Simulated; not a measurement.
# The substitutional impurity Si_Al in AlN (P6_3mc) at charge −1, part 2 of 2

Aim: the structure, spin and electronic states of Si_Al in AlN (P6_3mc) with charge −1. The model is a cell of 72 host atoms with 1 Al taken out and 1 Si put in.

Plane-wave PAW DFT, r2SCAN; relaxation and single points of a defect supercell at fixed charge in a uniform background.

So far: The starting structure; Relaxing the atoms, r2SCAN.

### 2. Relaxing the atoms, r2SCAN (continued)

Level of this step: plane-wave PAW DFT, r2SCAN; relaxation of all atoms of a defect supercell at fixed charge in a uniform background; PAW set soft_1.

Relaxation path:

```csv
step,energy less that of the first step (eV),largest force component (eV/Å)
1,0.0000,1.6800
2,-1.3869,0.9776
3,-2.3333,1.5763
4,-2.9612,1.6310
5,-2.9121,2.2830
6,-3.4298,0.8570
7,-3.6057,0.4049
8,-3.6532,0.2718
9,-3.6811,0.2233
10,-3.7082,0.2025
11,-3.4032,1.5366
12,-3.7183,0.0657
13,-3.7191,0.0382
14,-3.7193,0.0114
```

Relaxation steps 5, 11 were tried and not accepted.

The atoms that moved most (Å, from the sites as typed, ahead of the random displacement, the mean shift of all atoms taken out):

```csv
atom,dx,dy,dz,length
Si34,0.000,-0.637,0.190,0.665
Al2,0.158,0.052,0.054,0.175
Al26,-0.158,0.052,0.052,0.174
N3,-0.001,-0.110,-0.089,0.141
N11,-0.021,0.103,-0.071,0.126
N35,0.024,0.096,-0.076,0.125
N27,-0.055,0.058,0.029,0.085
N8,-0.026,-0.031,0.074,0.084
```

The largest force component ends at 0.0114 eV/Å, within the tolerance of 0.02 eV/Å. The energy fell by 3.72 eV, counted from the randomly displaced start.

Neighbours of Si34 at the end:

```csv
atom,distance (Å)
N11,1.797
N35,1.801
N40,1.816
Al2,2.443
Al26,2.444
N43,2.621
Al37,2.810
Al13,2.813
```

Among the bonds that opened: N43–Si34 1.89 to 2.62 Å.

### 3. Levels and charges at this geometry

The relaxed structure is kept and the sampling changed to a 2×2×2 shifted mesh. This run also reports how far each state near the gap is spread.

The sampling is now a 2×2×2 shifted mesh.

Input file qm1.point/input.yaml:

```yaml
crystal:
  checkpoint: "../qm1.relax.run"
  host: checkpoint
total_charge: -1
basis:
  ecutwfc: 500
  xc_grid: 2
hamiltonian:
  xc: r2scan
  pseudopotentials: { kind: paw, paw: { folder: soft_1 } }
kpoints:
  mp_grid: { grid: [2, 2, 2], shift: [0.5, 0.5, 0.5] }
scf:
  occupations: { method: fermi_dirac, width: 0.01 }
  max_iter: 60
output:
  forces: true
  eigenvalues: true
  charged_corrections:
    epsilon: [4.49, 4.49, 4.72]
    static_epsilon: [8.15, 8.15, 9.65]
    defect_position: [0.444444, 0.555556, 0.499602]
  eigenstates: { localisation: true }
  populations: true
  band_densities: [{ bands: [v1, v1] }, { bands: [c1, c1] }]
  write_density: true
  write_potential: true
  volumetric_format: npy
checkpoint:
  read: "../qm1.relax.run"
  write: "../qm1.point.run"
  compress: false
  write_wavefunctions: false
  write_every: 100000
```

The run is started by

```sh
$ dft run input.yaml --threads 4 --pin off --max-ram 7536MiB --backend cpu --events-out ev --progress --plain --runs-dir out
```

Numbers of over 12 decimals in the logs are rounded to 6 here.

The program printed:

```text
[...]
crystal.checkpoint: the structure is that of <dir>, a `relax` run, at its step 14: its result, under r2scan at a charge of -1 e; 72 atoms read, 0 with a starting moment; crystal.structure_sha256 for this input is
[...]
Crystal: 72 atoms, lattice volume = 748.907 Å³
Basis set: ecut = 500 eV, 18913 PW (Γ), exchange–correlation on 144×144×150 points (8 copies of the dense FFT grid, shifted against one another)
Bands: 217, of which v1, the nominal top of the filled ones, is band 145 counted from 1 (144 counted from 0)
Symmetry: 1 space group operations
[...]
k-points: 4 of 8 (time reversal used)
[...]
SCF iter   6: F=-33508.916049 eV  HF=-33508.916049 eV  |F-HF|=1.12e-8  |Δ(HF+E_count)|=   4.02e-7  Δρ=3.07e-6  dr2=5.05e-8  dr2_τ=5.40e-9  ethr=3.45e-11  ⟨swp⟩=12.2  Hψ=6735  notcnv=0
SCF 1 converged in 6 iterations: F = -33508.916049 eV  dr2 = 5.05e-8
[...]
SCF converged after 6 iterations
Free energy (F): -33508.916049 eV
[...]
Internal energy: -33508.916049 eV  (E = F + TS)
E sigma→0 (E₀):  -33508.916049 eV
Fermi energy:    11.353667 eV
[...]
--- Forces (eV/Å), atoms counted from 1 ---
  atom   1  Al     0.02280993    -0.02459317    -0.03502647
  atom   2  Al    -0.02889154    -0.00443536    -0.02677915
  [... 6 atoms left out ...]
  atom   9  Al     0.01975313    -0.01748637    -0.02494531
  [... 1 atom left out ...]
  atom  11  N      0.02269570    -0.04949616     0.02073106
  [... 14 atoms left out ...]
  atom  26  Al     0.01156651    -0.01742031    -0.01231947
  [... 7 atoms left out ...]
  atom  34  Si     0.02073439     0.02410283    -0.01135299
  atom  35  N     -0.05140191     0.01015019     0.10640657
  [... 4 atoms left out ...]
  atom  40  N     -0.01976203    -0.03933168    -0.05718077
  atom  41  Al     0.03082478    -0.00506328    -0.01105528
  [... 1 atom left out ...]
  atom  43  N      0.02206534     0.01394807     0.00889786
  [... 1 atom left out ...]
  atom  45  Al     0.02816240     0.00901755    -0.01626751
  [... 27 atoms left out ...]
  max |Σ_I F_I| component: 3.10e-2 eV/Å
[...]
F Makov-Payne    = n/a  (the rows are of the electrons' constant alone; dft place-levels tells what screens the charge)
[...]
--- Band table (eV) ---
[...]
[... further k-points left out ...]
--- Löwdin populations: 72 sites ---
  site symbol       q [e]
     0     Al      1.8696
     1     Al      2.0016
  [... 6 atoms left out ...]
     8     Al      1.8673
  [... 1 atom left out ...]
    10      N      6.0130
  [... 14 atoms left out ...]
    25     Al      2.0009
  [... 7 atoms left out ...]
    33     Si      3.0842
    34      N      6.0132
  [... 4 atoms left out ...]
    39      N      5.9959
    40     Al      1.8905
  [... 1 atom left out ...]
    42      N      6.0772
  [... 1 atom left out ...]
    44     Al      1.8724
  [... 27 atoms left out ...]
  spilling = 0.008900 (of n_electrons = 290.000000)
--- Band densities, each state counted as filled ---
  window                                       electrons  max residual (eV)  cut levels
  bands: [v1, v1]                               2.000000             2.4e-9           0
  bands: [c1, c1]                               2.000000             1.3e-4           0
```

Wall time 91 s (4 threads of Arm Neoverse V1, shared host); peak memory 3.9 GiB; 5.7 min of CPU time.

The column dr2 measures how far the density is from self-consistency, as an energy; F and HF (Harris–Foulkes) agree once it is small.

Under r2SCAN at a 2×2×2 shifted mesh the largest force component on this structure is 0.11 eV/Å, so it isn't at rest in these settings.

From eigenstates.tsv, first k-point; energies on the run's zero. The participation number counts the atoms that a state is spread over, of 72; bands count from 0.

```csv
spin,band,energy (eV),occupation,participation,largest share on,share
both,139,6.527,2.00,34.2,N27,0.07
both,140,6.575,2.00,34.6,N43,0.08
both,141,6.637,2.00,18.4,N43,0.17
both,142,6.759,2.00,22.7,N43,0.14
both,143,7.272,2.00,3.7,N43,0.51
both,144,10.258,2.00,7.8,Si34,0.29
both,145,12.706,0.00,57.4,Si34,0.06
both,146,12.845,0.00,63.2,Al37,0.03
both,147,13.038,0.00,66.5,Si34,0.02
both,148,13.088,0.00,64.7,Al22,0.03
both,149,13.109,0.00,66.6,Al57,0.03
```

Under r2SCAN at the first k-point of a 2×2×2 shifted mesh, the highest filled state is spread over 8 of 72 atoms, and the lowest empty one, 2.45 eV above it, is spread over 57 of 72 atoms.

Löwdin populations of the atoms near the centre, and their excess over far atoms of the same element, which can also hold differences between inequivalent host sites (the log counts sites from 0):

```csv
atom,distance from the centre (Å),electrons,excess
Si34,0.67,3.084,-
N11,1.88,6.013,-0.061
N35,1.89,6.013,-0.061
N40,1.90,5.996,-0.078
N43,1.95,6.077,0.003
Al2,2.99,2.002,0.127
Al26,2.99,2.001,0.127
Al41,3.01,1.891,0.016
```

Smooth density of the highest filled band in the bc plane at fractional x = 0.444, through the centre, with atoms of Al and N and Si within 0.45 Å of it.

Values in Å⁻³, 13 rows by 16 columns, each cell a mean:
```
0.00 0.00 0.00 0.00 0.00 0.00 0.00 0.00 0.00 0.00 0.00 0.00 0.00 0.00 0.00 0.00
0.00 0.00 0.00 0.00 0.00 0.00 0.00 0.00 0.00 0.00 0.00 0.00 0.00 0.00 0.00 0.00
0.00 0.00 0.01 0.01 0.00 0.00 0.00 0.00 0.00 0.01 0.01 0.00 0.00 0.00 0.00 0.00
0.00 0.01 0.02 0.03 0.02 0.00 0.00 0.01 0.04 0.04 0.02 0.01 0.00 0.00 0.00 0.00
0.00 0.00 0.00 0.04 0.03 0.01 0.03 0.01 0.07 0.03 0.00 0.00 0.00 0.00 0.00 0.00
0.00 0.00 0.00 0.00 0.01 0.07 0.13 0.06 0.01 0.01 0.00 0.00 0.00 0.00 0.00 0.00
0.00 0.00 0.00 0.00 0.01 0.03 0.05 0.02 0.01 0.01 0.00 0.00 0.00 0.00 0.00 0.00
0.00 0.00 0.00 0.00 0.00 0.00 0.00 0.00 0.00 0.00 0.00 0.00 0.00 0.00 0.00 0.00
0.00 0.00 0.00 0.00 0.00 0.00 0.00 0.00 0.00 0.00 0.00 0.00 0.00 0.00 0.00 0.00
0.00 0.00 0.00 0.00 0.00 0.00 0.00 0.00 0.00 0.00 0.00 0.00 0.00 0.00 0.00 0.00
0.00 0.00 0.00 0.00 0.00 0.00 0.00 0.00 0.00 0.00 0.00 0.00 0.00 0.00 0.00 0.00
0.00 0.00 0.00 0.00 0.00 0.00 0.00 0.00 0.00 0.00 0.00 0.00 0.00 0.00 0.00 0.00
0.00 0.00 0.00 0.00 0.00 0.00 0.00 0.00 0.00 0.00 0.00 0.00 0.00 0.00 0.00 0.00
```
Columns run along b (9.3 Å), rows up along c (10.0 Å). Atoms in or near the plane, at fractional coordinates: Al at (0.23, 0.51), N at (0.22, 0.19), Al at (0.22, 0.00), N at (0.22, 0.70), Si at (0.48, 0.52), N at (0.56, 0.19), Al at (0.56, 0.00), N at (0.56, 0.69), Al at (0.89, 0.50), N at (0.89, 0.19), Al at (0.89, 0.00), N at (0.89, 0.69).

Smooth density of the lowest empty band in the bc plane at fractional x = 0.444, through the centre, with atoms of Al and N and Si within 0.45 Å of it.

Values in units of 1e-2 Å⁻³, 13 rows by 16 columns, each cell a mean:
```
0.1 0.1 0.1 0.1 0.1 0.1 0.1 0.1 0.3 0.3 0.1 0.1 0.1 0.1 0.1 0.1
0.2 0.2 0.2 0.2 0.2 0.1 0.2 0.5 0.9 0.9 0.6 0.3 0.2 0.2 0.2 0.2
0.4 0.4 0.2 0.1 0.1 0.3 0.6 0.6 0.5 0.5 0.8 1.0 0.5 0.1 0.1 0.1
0.2 0.2 0.4 1.2 0.5 0.2 0.3 0.2 1.5 1.6 0.4 0.4 0.3 0.4 1.4 0.5
0.2 0.2 0.1 0.4 0.2 0.3 0.4 0.3 1.7 1.9 0.2 0.1 0.1 0.3 0.6 0.3
0.2 0.2 0.2 0.1 0.1 0.3 0.6 1.0 1.6 2.3 0.9 0.2 0.1 0.1 0.1 0.2
0.1 0.1 0.2 0.1 0.0 0.1 0.2 0.4 3.3 4.7 1.3 0.1 0.1 0.0 0.1 0.2
0.1 0.1 0.1 0.2 0.1 0.1 0.1 0.2 1.4 1.4 0.3 0.1 0.1 0.1 0.2 0.2
0.2 0.2 0.1 0.1 0.1 0.1 0.1 0.2 0.2 0.2 0.1 0.2 0.2 0.1 0.1 0.2
0.2 0.3 0.2 0.3 0.2 0.1 0.2 0.1 0.2 0.1 0.1 0.2 0.2 0.2 0.5 0.1
0.1 0.1 0.2 1.3 0.9 0.1 0.1 0.1 0.7 0.9 0.1 0.1 0.1 0.6 1.6 0.5
0.2 0.2 0.1 0.2 0.1 0.1 0.2 0.1 0.2 0.2 0.1 0.2 0.2 0.2 0.2 0.1
0.2 0.2 0.2 0.1 0.1 0.1 0.1 0.1 0.1 0.1 0.3 0.4 0.3 0.2 0.1 0.2
```
Columns run along b (9.3 Å), rows up along c (10.0 Å). Atoms in or near the plane, at fractional coordinates: Al at (0.23, 0.51), N at (0.22, 0.19), Al at (0.22, 0.00), N at (0.22, 0.70), Si at (0.48, 0.52), N at (0.56, 0.19), Al at (0.56, 0.00), N at (0.56, 0.69), Al at (0.89, 0.50), N at (0.89, 0.19), Al at (0.89, 0.00), N at (0.89, 0.69).

Valence density in the bc plane at fractional x = 0.444, through the centre, with atoms of Al and N and Si within 0.45 Å of it. It is the smooth field of the valence electrons, not physical close to the nuclei.

Values in e/Å³, 13 rows by 16 columns, each cell a mean:
```
0.5 0.5 0.3 0.1 0.2 0.4 0.5 0.4 0.1 0.1 0.3 0.5 0.4 0.2 0.1 0.2
0.2 0.2 0.2 0.1 0.1 0.2 0.3 0.2 0.1 0.1 0.2 0.3 0.2 0.1 0.1 0.1
0.1 0.2 0.3 0.5 0.4 0.2 0.1 0.2 0.3 0.3 0.2 0.1 0.2 0.3 0.4 0.3
0.3 0.3 1.3 2.9 1.9 0.4 0.2 0.6 2.3 2.4 0.7 0.2 0.4 1.7 2.7 1.3
0.2 0.2 0.8 2.0 1.2 0.3 0.2 0.5 1.9 2.0 0.5 0.1 0.3 1.3 2.3 1.0
0.1 0.1 0.2 0.3 0.2 0.2 0.3 0.3 0.4 0.4 0.1 0.1 0.1 0.2 0.3 0.2
0.4 0.4 0.3 0.1 0.1 0.3 0.5 0.4 0.2 0.2 0.2 0.3 0.3 0.2 0.1 0.2
0.4 0.4 0.3 0.1 0.1 0.3 0.4 0.4 0.2 0.1 0.2 0.3 0.3 0.2 0.1 0.2
0.2 0.2 0.1 0.1 0.1 0.1 0.2 0.1 0.1 0.1 0.1 0.2 0.2 0.1 0.1 0.1
0.2 0.2 0.5 1.3 0.9 0.3 0.1 0.3 1.0 1.1 0.4 0.2 0.3 0.8 1.4 0.7
0.3 0.2 1.1 3.1 2.3 0.5 0.2 0.6 2.6 2.9 0.9 0.2 0.4 1.9 3.2 1.4
0.1 0.1 0.4 1.0 0.7 0.2 0.1 0.3 0.9 1.0 0.3 0.1 0.2 0.6 1.0 0.5
0.2 0.2 0.2 0.1 0.1 0.2 0.2 0.2 0.1 0.1 0.2 0.2 0.2 0.1 0.1 0.2
```
Columns run along b (9.3 Å), rows up along c (10.0 Å). Atoms in or near the plane, at fractional coordinates: Al at (0.23, 0.51), N at (0.22, 0.19), Al at (0.22, 0.00), N at (0.22, 0.70), Si at (0.48, 0.52), N at (0.56, 0.19), Al at (0.56, 0.00), N at (0.56, 0.69), Al at (0.89, 0.50), N at (0.89, 0.19), Al at (0.89, 0.00), N at (0.89, 0.69).

### 4. Summary of results

* charge: −1
* total moment: none, the run has no spin polarisation
* energy gained in the first finished relaxation of this state as set up: 3.72 eV, from the randomly displaced start
* largest displacement from the ideal sites: 0.66 Å
* neighbours of Si34: N 1.80, N 1.80, N 1.82, Al 2.44, Al 2.44, N 2.62 Å
* move of Si34 off its site: 0.66 Å
* highest filled state at the first k-point: spread over 8 of 72 atoms
* lowest empty state at the first k-point: 2.45 eV above it, spread over 57 of 72 atoms

At charge −1 the cell relaxes by 3.72 eV from its start (a figure that depends in part on that start) in its first finished relaxation; after the last one (r2SCAN) atoms stand up to 0.66 Å from the ideal sites; at the first k-point the highest filled state is spread over 8 of 72 atoms and the lowest empty one lies 2.45 eV above it. place-levels (r2SCAN) holds charge −1 at 0 μB, and puts (0/−1) at 4.88 eV (no change of the lowest state) above the valence top, with a gap of 4.88 eV. The energy fell by 3.719 eV from the randomly displaced start; against the sites as typed, Si34 ends farthest off, by 0.66 Å, once the mean shift is taken out. Si34 ends 0.67 Å from where it was put, so the defect's name tells the start alone. Against a neutral run at the same places, place-levels reads the difference in charge as narrow (0.96 Å where it is widest against the cell, wide from 1.40 Å); the carrier so read can be that of either run. Limits: r2SCAN makes the gap too small and tends to spread out bound carriers; force components of up to 0.11 eV/Å remain in a run at the final settings.

[Logs are printed without paths, hosts, clocks, repeated set-up lines and the standing remarks that a program may print on its own settings, such as how far it seeks lower states.]

[Hosts, paths, dates, database ids (printed as entryN), source tags and the programs' standing remarks are cut or masked in the printed files.]

[A defect's name tells the site on which it was built; relaxed atoms can leave that site.]

[For some hosts the program warned that the k-mesh of the response run may be too coarse for force constants and the static dielectric constant; such warnings are not shown here.]
